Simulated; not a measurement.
# Cu3Au-type ZrHg3, size series (32 atoms): support functions against a reference, part 2 of 2

Wanted: errors and times of a linear-scaling basis for Cu3Au-type ZrHg3, size series (32 atoms). A setting counts as converged where the r.m.s. difference of forces stays under 1 % of the r.m.s. force.

Kohn-Sham DFT, PBE, PAW (set soft_2), plane waves.

The cell: 8 Zr and 24 Hg. No spin–orbit coupling is included.

So far. Step 12 (Support functions medium, spacing 0.183 Å (grid laid …): Forces differ from the reference by 0.53 meV/Å r.m.s., 0.39 % of their size, within a tolerance of 1 %; the energy by +0.054 meV/atom. It took 1.3 times the reference's time (shared host, so rough). The two runs also began from different starting densities, which bears on cycles and time.

## 15. The first run in detail (continued)

Electrostatic potential energy in the ac plane at fractional y = 0.000, with atoms of Zr and Hg within 0.2 Å of it. With pseudopotentials it is smooth inside the atoms' cores, unlike the true potential.

Values in eV, 13 rows by 16 columns, each cell a mean:
```
-41  -8  14  19  20  16  -1 -38 -44 -11  14  19  19  16   0 -36
  6  13  15  10   8  14  14   6   4  12  15   7   4  12  14   8
 19  18   2 -25 -27  -7  16  19  19  18   2 -26 -28 -12  15  19
 20  18  -2 -28 -28 -13  15  20  20  18   2 -27 -28 -13  15  19
 11  15  13   0  -3  10  15  12  11  15  15   5   1  11  15  12
-33  -5  14  18  19  17   5 -25 -34  -6  14  19  19  17   5 -26
-53 -20  12  19  20  16  -3 -47 -53 -22  12  19  20  16  -4 -47
-16   3  15  17  17  17  10 -10 -16   3  15  17  17  17   9 -10
 16  17  12  -8 -15   2  16  16  16  17  11 -10 -14   3  16  16
 20  18   0 -28 -28 -19  13  20  20  18  -2 -29 -28 -17  14  20
 17  18   9 -16 -22  -4  15  18  18  18   8 -17 -21  -2  16  17
 -6   8  16  16  14  16  12   0  -3   9  16  15  14  16  11  -3
-50 -15  13  19  20  16  -3 -44 -49 -15  13  19  20  16  -5 -46
```
Columns run along a (8.7 Å; values clipped at the 3rd and 97th percentile), rows up along c (8.7 Å). Atoms in or near the plane, at fractional coordinates: Zr at (0.00, 0.00), Hg at (0.25, 0.25), Zr at (0.00, 0.50), Hg at (0.25, 0.75), Zr at (0.50, 0.00), Hg at (0.75, 0.25), Zr at (0.50, 0.50), Hg at (0.75, 0.75).

Valence density in the ac plane at fractional y = 0.000, with atoms of Zr and Hg within 0.2 Å of it. It is the smooth field of the valence electrons, not physical close to the nuclei.

Values in e/Å³, 13 rows by 16 columns, each cell a mean:
```
 3  1  0  0  0  0  1  3  3  1  0  0  0  0  1  3
 0  0  0  1  1  0  0  0  1  0  0  1  1  0  0  0
 0  0  1  7  8  2  0  0  0  0  1  7 10  3  0  0
 0  0  2  9 11  3  0  0  0  0  1  8 11  3  0  0
 0  0  0  1  2  1  0  0  0  0  0  1  1  1  0  0
 3  1  0  0  0  0  1  2  3  1  0  0  0  0  1  2
 4  2  0  0  0  0  1  4  4  2  0  0  0  0  1  4
 2  1  0  0  0  0  0  1  2  1  0  0  0  0  0  1
 0  0  0  2  4  1  0  0  0  0  1  3  4  1  0  0
 0  0  1  9 13  4  0  0  0  0  2 10 13  4  0  0
 0  0  1  4  6  2  0  0  0  0  1  4  5  2  0  0
 1  0  0  0  0  0  0  1  1  0  0  0  0  0  0  1
 4  2  0  0  0  0  1  3  4  2  0  0  0  0  1  3
```
Columns run along a (8.7 Å), rows up along c (8.7 Å). Atoms in or near the plane, at fractional coordinates: Zr at (0.00, 0.00), Hg at (0.25, 0.25), Zr at (0.00, 0.50), Hg at (0.25, 0.75), Zr at (0.50, 0.00), Hg at (0.75, 0.25), Zr at (0.50, 0.50), Hg at (0.75, 0.75).

Within 0.4 eV of the Fermi level the largest share is Zr d (92 % of the projected weight).

## 16. Local order

Bonds and neighbours are counted at the geometry of the runs.

Density 13.8 g/cm³, 20.79 Å³ an atom.

g(r), total and by pair (bins of 0.2 Å):

| r (Å) | total | Hg-Hg | Hg-Zr | Zr-Zr |
| --- | --- | --- | --- | --- |
| 2.90 | 0.18 | 0.21 | 0.16 | 0.00 |
| 3.10 | 10.25 | 9.07 | 13.75 | 0.00 |
| 3.30 | 0.00 | 0.00 | 0.00 | 0.00 |
| 3.50 | 0.00 | 0.00 | 0.00 | 0.00 |
| 3.70 | 0.00 | 0.00 | 0.00 | 0.00 |
| 3.90 | 0.00 | 0.00 | 0.00 | 0.00 |
| 4.10 | 0.00 | 0.00 | 0.00 | 0.00 |
| 4.30 | 2.05 | 2.68 | 0.00 | 8.70 |
| 4.50 | 0.56 | 0.80 | 0.00 | 1.69 |
| 4.70 | 0.00 | 0.00 | 0.00 | 0.00 |
| 4.90 | 0.00 | 0.00 | 0.00 | 0.00 |
| 5.10 | 0.00 | 0.00 | 0.00 | 0.00 |
| 5.30 | 6.42 | 5.45 | 9.00 | 0.00 |
| 5.50 | 0.51 | 0.72 | 0.28 | 0.00 |
| 5.70 | 0.00 | 0.00 | 0.00 | 0.00 |
| 5.90 | 0.00 | 0.00 | 0.00 | 0.00 |
| 6.10 | 2.01 | 2.76 | 0.00 | 7.20 |
| 6.30 | 0.60 | 0.71 | 0.00 | 3.21 |
| 6.50 | 0.00 | 0.00 | 0.00 | 0.00 |
| 6.70 | 0.01 | 0.02 | 0.00 | 0.00 |
| 6.90 | 4.16 | 3.69 | 5.56 | 0.00 |
| 7.10 | 0.00 | 0.00 | 0.00 | 0.00 |
| 7.30 | 0.00 | 0.00 | 0.00 | 0.00 |
| 7.50 | 0.94 | 1.24 | 0.00 | 3.78 |
| 7.70 | 0.22 | 0.30 | 0.00 | 0.85 |
| 7.90 | 0.00 | 0.00 | 0.00 | 0.00 |

Bonds by pair of elements; cutoffs follow the first minimum of g(r), held within bounds set by covalent radii, and pairs that aren't listed don't count as bonded (cutoffs were set anew for this text, so counts can differ from the run's own analysis):

| pair A-B | cutoff (Å) | bonds | mean length (Å) | spread (Å) | shortest (Å) | B about A | A about B |
| --- | --- | --- | --- | --- | --- | --- | --- |
| Hg-Hg | 3.52 | 96 | 3.09 | 0.038 | 2.99 | 8 | 8 |
| Hg-Zr | 3.52 | 96 | 3.09 | 0.037 | 3.00 | 4 | 12 |
| Zr-Zr | 4.9 | 24 | 4.37 | 0.035 | 4.30 | 6 | 6 |

How many atoms have how many bonded neighbours:

| element | mean | 12 | 18 |
| --- | --- | --- | --- |
| Hg | 12 | 24 | 0 |
| Zr | 18 | 0 | 8 |

For some of the pairs, g(r) has its first main peak near 3.09 Å (Hg-Hg), 3.09 Å (Hg-Zr) and 4.37 Å (Zr-Zr). By these cutoffs all Hg atoms have 12 and all Zr atoms have 18 bonded neighbours.

The surroundings of Hg22, which bears the longest force, nearest first, numbered as they follow in the input and with coordinates relative to it.

| atom | x | y | z | distance (Å) | bonds | Fx | Fy | Fz (eV/Å) |
| --- | --- | --- | --- | --- | --- | --- | --- | --- |
| Hg22 | 0.00 | 0.00 | 0.00 | 0.00 | 12 | -0.195 | -0.233 | 0.314 |
| Hg31 | 2.12 | 2.11 | 0.04 | 2.99 | 12 | 0.054 | 0.242 | 0.130 |
| Hg24 | 2.11 | -0.07 | -2.12 | 2.99 | 12 | 0.079 | 0.026 | -0.063 |
| Zr29 | -0.04 | 2.15 | -2.11 | 3.01 | 18 | -0.019 | 0.151 | -0.197 |
| Hg8 | -2.17 | -0.07 | -2.13 | 3.04 | 12 | -0.177 | 0.083 | -0.006 |
| Zr25 | -0.05 | 2.12 | 2.24 | 3.08 | 18 | 0.037 | 0.038 | 0.151 |
| Zr21 | -0.03 | -2.27 | -2.12 | 3.11 | 18 | -0.036 | 0.121 | 0.158 |
| Hg15 | -2.29 | 2.12 | 0.03 | 3.12 | 12 | 0.194 | 0.092 | 0.080 |
| Hg20 | 2.19 | -0.02 | 2.22 | 3.12 | 12 | -0.279 | 0.004 | 0.111 |
| Hg23 | 2.15 | -2.26 | 0.10 | 3.12 | 12 | -0.126 | 0.113 | -0.119 |
| Zr17 | -0.07 | -2.22 | 2.19 | 3.12 | 18 | 0.020 | 0.012 | 0.106 |
| Hg4 | -2.22 | 0.02 | 2.23 | 3.15 | 12 | 0.028 | -0.249 | 0.016 |
| Hg7 | -2.25 | -2.22 | 0.03 | 3.16 | 12 | 0.052 | 0.043 | 0.220 |

The column of bonds counts only the pairs Hg-Hg within 3.52 Å, Hg-Zr within 3.52 Å, Zr-Zr within 4.90 Å; other neighbours, such as metal atoms beside each other in a compound, aren't counted, and periodic images can show an atom twice.

## 17. Summary of results

```yaml
free_energy_per_atom: -11406.0586 eV/atom
density: 13.83 g/cm³
pressure: 5.854 GPa
r_m_s_force_component: 0.1362 eV/Å
wall_time_of_the_11_dft_runs: 33 min
```

**Reading.** Against plane waves at 750 eV, the forces differ by 0.65 meV/Å (0.47 %) with support functions medium, and by 0.26 meV/Å in the closest run (support functions high, whose functions were not fully converged). At 32 atoms the fastest of the runs at a preset level, support functions low, takes 1.4 times the time of plane waves, in 11 SCF cycles against 7. Differences between support functions and plane waves include what basis error the plane-wave run still has. As the typed spacing goes from 0.183 to 0.297 Å, the force difference goes from 0.53 to 3.5 meV/Å, while the time lies between 70 s and 2.2 min.

54 levels are partly filled, by over 2 % (on the run's k-points), as in a metal. By these cutoffs all Hg atoms have 12 and all Zr atoms have 18 bonded neighbours.

**Limits.** The geometry starts from published positions, was displaced at random and isn't relaxed at this level: its force components are 0.14 eV/Å r.m.s. The pressure of 5.9 GPa shows the cell to be compressed for this functional.

Wall times in the study that this comes from, which may hold more runs than are used here (ZrHg3, 32 atoms, k-mesh 2×2×2), all on 4 threads of Arm Neoverse V1, shared host:

| run | level | cutoff | runs | wall time |
| --- | --- | --- | --- | --- |
| SCF and DOS | PBE | 420 eV | 1 | 71 s |
| SCF | PBE | 750 eV | 1 | 92 s |
| SCF | PBE, medium-accuracy support functions | 420 eV | 4 | 1.9 to 2.3 min each |
| SCF | PBE, low-accuracy support functions | 420 eV | 1 | 2.1 min |
| SCF | PBE, high-accuracy support functions | 420 eV | 1 | 17 min |
| SCF (altered settings) | PBE, medium-accuracy support functions | 420 eV | 1 | 70 s |

[Logs are printed without paths, hosts, clocks, repeated set-up lines and the standing remarks that a program may print on its own settings, such as how far it seeks lower states.]

[Hosts, paths, dates, database ids (printed as entryN), source tags and the programs' standing remarks are cut or masked in the printed files.]
